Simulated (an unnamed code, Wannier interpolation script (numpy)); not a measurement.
# ZrH: cost and accuracy of the Hall conductivities, part 2 of 2

Cheaper and tighter settings are run for ZrH. Which results move, and what do they cost?

unnamed code; LDA, plane waves, spinors with spin–orbit coupling; Wannier interpolation.

So far, spin Hall conductivity: step 4 (Berry-phase sums) -83; step 7 (interpolation on dense meshes) -78.

### Step 8. Self-consistent run, the unnamed code

Level of this step: LDA plane-wave DFT on spinors with spin-orbit coupling, PAW potentials (unnamed code).

The chain is run anew with the self-consistent mesh, the Wannier mesh and the top of the frozen window raised together, so their effects aren't told apart.

input.yaml reads:

```yaml
crystal:
  lattice:
    - [-1.643908, 1.643908, 2.504399]
    - [1.643908, -1.643908, 2.504399]
    - [1.643908, 1.643908, -2.504399]
  atoms:
    - { symbol: Zr, position: [0.0, 0.0, 0.0] }
    - { symbol: H, position: [0.75, 0.25, 0.5] }
kpoints:
  mp_grid: { grid: [11, 11, 11] }
  band_path:
    path:
      - [0.0, 0.0, 0.0]
      - [0.0, 0.0, 0.5]
      - [0.25, 0.25, 0.25]
      - [0.0, 0.5, 0.0]
      - [0.0, 0.0, 0.0]
      - [0.5, 0.5, -0.5]
    npoints: 15
scf:
  occupations: { method: fermi_dirac, width: 0.05 }
  n_extra_bands: 17
  max_iter: 120
hamiltonian:
  xc: lda
magnetization:
  noncollinear: true
  spin_orbit: true
output:
  write_bands: true
  eigenvalues: true
checkpoint:
  write: ck
```

On the command line:

```
> dft run input.yaml --threads 4 --pin off --max-ram 9216MiB --backend cpu --events-out ev --progress --plain --runs-dir out
```

Numbers of over 12 decimals in the logs are rounded to 6 here.

The program printed:

```text
[...]
Crystal: 2 atoms, lattice volume = 27.072 Å³
Basis set: ecut = 420 eV, 549 PW (Γ)
Bands: 30, of which v1, the nominal top of the filled ones, is band 13 counted from 1 (12 counted from 0)
Symmetry: 8 space group operations + 8 with time reversal
[...]
k-points: 126 of 1331 (time reversal used)
Projection manifold: j_resolved (fully-relativistic pseudo-atomic orbitals)
[...]
k-point 0: bands = [... 9 lower, 4.0261, 11.9481, 11.9481, 12.5511, 12.5511, 12.6049, 12.6049, 14.0746, ... 13 higher]
  k-point 1: bands = [... 9 lower, 4.2787, 11.8382, 11.8432, 12.1575, 12.1584, 12.7069, 12.7092, 14.1401, ... 13 higher]
  k-point 2: bands = [... 9 lower, 4.9451, 10.7292, 10.7310, 12.7654, 12.7724, 13.1050, 13.1137, 13.5691, ... 13 higher]
  k-point 125: bands = [... 9 lower, 6.5999, 9.2482, 9.2485, 11.7622, 11.7796, 15.8683, 15.8868, 16.2829, ... 13 higher]
[key lines of the parts left out:]
SCF converged after 6 iterations
Magnetization: |M| = 0.0000 μB,  M = (+0.0000, +0.0000, +0.0000) μB
Free energy (F): -4094.646199 eV
Fermi energy:    11.788064 eV
```

Run time: 6.4 s. Hardware: 4 threads of Intel Xeon Platinum 8375C at 2.90GHz (Ice Lake), shared host; peak memory 0.59 GiB.

This step gave:

| Quantity | Value |
| --- | --- |
| Fermi energy | 11.79 eV |

The run, held to time reversal, converged; its Fermi energy lies at 11.79 eV on this program's zero.

Against the run before, the free energy moves by 0.74 meV an atom.

### Step 9. Wannier functions

The Wannier step is made anew for this run.

Trial orbitals: Zr 5s, Zr 5p, Zr 4d and H 1s (20 spinor functions). The windows are counted from the Fermi energy of the run before: outer to 43.8 eV above it, frozen to 4.0 eV.

input.yaml, the sections that differ from step 8:

```yaml
kpoints:
  mp_grid: { grid: [11, 11, 11] }
checkpoint:
  read: ck
output:
  wannier:
    kmesh: [7, 7, 7]
    projections:
      - { species: Zr, l: s, shell: 5 }
      - { species: Zr, l: p, shell: 5 }
      - { species: Zr, l: d, shell: 4 }
      - { species: H, l: s, shell: 1 }
    seedname: w
    disentanglement: { window: [3.88, 55.59], frozen_window: [3.88, 15.79] }
# crystal, scf, hamiltonian, magnetization: as in step 8
```

The program printed:

```text
[...]
Crystal: 2 atoms, lattice volume = 27.072 Å³
Basis set: ecut = 420 eV, 549 PW (Γ)
Bands: 30, of which v1, the nominal top of the filled ones, is band 13 counted from 1 (12 counted from 0)
Symmetry: 8 space group operations + 8 with time reversal
[...]
k-points: 126 of 1331 (time reversal used)
Projection manifold: j_resolved (fully-relativistic pseudo-atomic orbitals)
[...]
k-point 0: bands = [... 9 lower, 4.0261, 11.9482, 11.9482, 12.5512, 12.5512, 12.6050, 12.6050, 14.0747, ... 13 higher]
  k-point 1: bands = [... 9 lower, 4.2787, 11.8383, 11.8433, 12.1576, 12.1584, 12.7070, 12.7093, 14.1401, ... 13 higher]
  k-point 2: bands = [... 9 lower, 4.9451, 10.7292, 10.7310, 12.7654, 12.7725, 13.1050, 13.1137, 13.5691, ... 13 higher]
  k-point 125: bands = [... 9 lower, 6.5999, 9.2482, 9.2485, 11.7623, 11.7796, 15.8684, 15.8869, 16.2830, ... 13 higher]
[key lines of the parts left out:]
SCF converged after 2 iterations
Magnetization: |M| = 0.0000 μB,  M = (+0.0000, +0.0000, +0.0000) μB
Free energy (F): -4094.646199 eV
Fermi energy:    11.788100 eV
```

It took 25 s on 4 threads; peak memory 1.2 GiB.

The run wrote the overlaps, projections and energies for the next step.

### Step 10. Interpolation on dense meshes

The script again builds its own model from the overlaps and sums it.

berry.in reads:

```
seed = w
model = projections
fermi_energy = 11.78806
temperature = 300
threads = 4
electrons = 5
meshes = 28 28 28  63 63 63  98 98 98
reduce_mesh = true
outer_window = 3.88 54.02
frozen_window = 3.88 15.79
subspace_iterations = 15
spread_steps = 150
start = atomic
l_leaves_out = 2  # p shells of the metals
broadening = 0.1
plane = -0.5 -0.0 -0.5  1 0 0  0 0 1
plane_points = 61
node_window = 0.2
node_mesh = 14
bands_file = bands.tsv
path = 0 0 0  0 -0 0.5  0.25 0.25 0.25  0 0.5 -0  0 0 0  0.5 0.5 -0.5
check_window = 1.5
```

On the command line:

```
> python berry.py berry.in
```

The program printed:

```text
Wannier interpolation of Berry-phase quantities

 bands 66, functions 20, k-points 343 (7 7 7), neighbours 10
 states in the outer window: 46 to 56; frozen: 6 to 12
 subspace: Omega_I = 20.1272 A^2 after 15 iterations; least singular value of the projections 8.15e-02; spread descent 150 steps; share on the trial orbitals 0.9859
 total spread 25.5634 A^2
   n      centre (A)                     spread (A^2)
   1    0.2143    0.0373    0.8026     1.3387
   2    0.1956    0.0493    0.8017     1.3435
   3   -0.0115    0.2961   -0.7984     1.3521
   4   -0.0310    0.2947   -0.7944     1.3519
   5   -0.6338    0.3588    0.3238     1.3855
   6   -0.6367    0.4523    0.2727     1.3745
[...]
sums are averaged over 16 operations of the point group (8 with time reversal)
 Fermi level of the model for 5 electrons at 300 K: 11.7803 eV (-8 meV from the typed one)

 bands on the path within 1.5 eV of the Fermi level: miss against the run's own, r.m.s. 4.0 meV, largest 14 meV (610 levels)
 model ready after 115 s

 anomalous Hall conductivity at the Fermi level (S/cm)
   mesh            T = 0: yz          zx          xy    |  T: yz          zx          xy       seconds   points summed
   28   28   28          0.0         0.0         0.0  |         0.0         0.0         0.0      24.1     21952
   63   63   63          0.0         0.0         0.0  |         0.0         0.0         0.0      32.8     25725
   98   98   98          0.0         0.0         0.0  |         0.0         0.0         0.0      31.4     83692
 mesh 28 28 28: spin Hall z:xy x:yz y:zx     -63.1    -125.9    -111.6; orbital    3027.1    2189.8    2935.9; Nernst   0.000   0.000   0.000
 mesh 63 63 63: spin Hall z:xy x:yz y:zx     -64.4    -127.9    -117.6; orbital    3027.3    2191.1    2935.9; Nernst   0.000   0.000   0.000
 mesh 98 98 98: spin Hall z:xy x:yz y:zx     -64.4    -127.4    -116.7; orbital    3027.4    2191.1    2935.8; Nernst   0.000   0.000   0.000
 largest part removed by the averaging on the shifted mesh 28 28 28 (noise of model and mesh): ahc 2, shc 6, ohc 6

 at the Fermi level, T = 300 K: states below 5.000, density of states 1.537 /eV a cell
[...]
plasma energies xx yy zz (eV):    3.986    3.986    5.311
[...]
spin Hall conductivity ((hbar/e) S/cm); rows current, columns field
   x         0.0        0.0        0.0
             0.0        0.0     -127.4
             0.0      116.7        0.0
   y         0.0        0.0      127.4
             0.0        0.0        0.0
          -116.7        0.0        0.0
   z         0.0      -64.4        0.0
            64.4        0.0        0.0
             0.0        0.0        0.0
 orbital (atom-centred) Hall conductivity ((hbar/e) S/cm); rows current, columns field
   x         0.0        0.0        0.0
             0.0        0.0     2191.1
             0.0    -2935.8        0.0
   y         0.0        0.0    -2191.1
             0.0        0.0        0.0
          2935.8        0.0        0.0
   z         0.0     3027.4        0.0
         -3027.4        0.0        0.0
             0.0        0.0        0.0
 Berry curvature dipole D_ab:   0.0000  -0.0340   0.0000  -0.0340   0.0000   0.0000   0.0000   0.0000   0.0000

[...]
curvature map on 61 x 61 points: largest |Omega| x y z (A^2)        6.8        8.3        4.9

 touching points of neighbouring bands within 0.2 eV: 8 found (2 s; the search isn't exhaustive)
    k (fractional)              lower band  E-EF (eV)  Chern number
   0.0928   0.0421  -0.0802        3      -0.144 line or unresolved
  -0.0646   0.0171   0.0640        3       0.161 line or unresolved
   0.2983   0.3025  -0.3010        5       0.071 line or unresolved
  -0.4286  -0.4286   0.4286        5      -0.020 line or unresolved
   0.4286   0.4286  -0.4286        5      -0.020 line or unresolved
  -0.4235  -0.4253   0.4237        5      -0.030 line or unresolved
   0.4646   0.4546  -0.4650        5       0.048 line or unresolved
  -0.2857  -0.2857   0.2857        5       0.154 line or unresolved

 done after 208 s
```

The job ended after 3.5 min (4 threads; peak memory 1.1 GiB; 8.1 min of CPU time).

The model follows the run's bands within 1.5 eV of the Fermi energy to 4.0 meV r.m.s. and 14 meV at worst, inside the 50 and 400 meV that were set as limits.

On the meshes from coarse to fine the spin Hall component z:xy at 300 K reads -63, -64 and -64 (hbar/e) S/cm. The last step changes it by under 1 %, so at the Fermi energy the sum has settled for this model.

### Step 11. The runs together

```tsv
run	spin Hall conductivity ((hbar/e) S/cm)	miss along the path near the Fermi energy, r.m.s. (eV)	core-minutes
420 eV, SCF 7×7×7, Wannier 5×5×5	-83	0.0234	3.8
420 eV, SCF 9×9×9, Wannier 6×6×6	-78	0.00748	8.8
420 eV, SCF 11×11×11, Wannier 7×7×7	-64	0.00402	16
```

The runs together, line z:xy. Table of spin Hall conductivity, z:xy by shift of the Fermi energy, zero at the neutral filling; values in (hbar/e) S/cm:

```tsv
shift of the Fermi energy (eV)	420 eV, SCF 7×7×7, Wannier 5×5×5	420 eV, SCF 9×9×9, Wannier 6×6×6	420 eV, SCF 11×11×11, Wannier 7×7×7
-1.50	79.3	71.9	57.6
-1.40	82.5	81.5	63.4
-1.30	82.1	87.8	70
-1.20	84.8	89.4	74.1
-1.10	87.6	81.6	75.6
-1.00	88.3	74.3	77.6
-0.90	111	106	104
-0.80	122	155	128
-0.65	-29.4	-22.1	-16.7
-0.55	-84.1	-70.6	-74.9
-0.45	-132	-114	-124
-0.35	-158	-144	-146
-0.25	-158	-144	-136
-0.15	-125	-114	-104
-0.05	-89	-87.1	-75
0.00	-83.3	-77.5	-64.4
0.05	-81.3	-71	-58.7
0.15	-77.9	-76.6	-61.9
0.25	-89.1	-96.8	-82.4
0.35	-143	-157	-154
0.45	-290	-296	-311
0.55	-459	-437	-463
0.65	-526	-512	-522
0.80	-596	-610	-617
0.90	-545	-560	-564
1.00	-457	-499	-483
1.10	-394	-437	-407
1.20	-359	-394	-355
1.30	-340	-360	-337
1.40	-189	-189	-201
1.50	-32.4	-28.5	-41.1
```

### Step 12. Results

| Property | Result |
| --- | --- |
| spin Hall conductivity z:xy, 420 eV, SCF 7×7×7, Wannier 5×5×5 | -83 (hbar/e) S/cm |
| spin Hall conductivity z:xy, 420 eV, SCF 9×9×9, Wannier 6×6×6 | -78 (hbar/e) S/cm |
| spin Hall conductivity z:xy, 420 eV, SCF 11×11×11, Wannier 7×7×7 | -64 (hbar/e) S/cm |

**Reading.** From the first to the last of the runs compared the spin Hall conductivity goes from -83 to -64 (hbar/e) S/cm, at 4.2 times the cost; the last two still differ by 14, so even the tightest is not shown to be converged. Only the intrinsic part is computed; wherever there are carriers, scattering adds side-jump and skew parts of either sign. The cell comes from a database of computed structures and need not be a phase that has been made.

[Logs and program files are shortened in this print: banners, set-up blocks, solver, clock and traceback lines can be left out without a mark of their own.]

[Logs are printed without paths, hosts, clocks, repeated set-up lines and the standing remarks that a program may print on its own settings, such as how far it seeks lower states.]

[Hosts, paths, dates, database ids (printed as entryN), source tags and the programs' standing remarks are cut or masked in the printed files.]

[Where a cell is said to come from a database of computed structures, the database is the Materials Project.]

[Lattice constants of own cells that a recipe calls measured were typed without a cited source.]
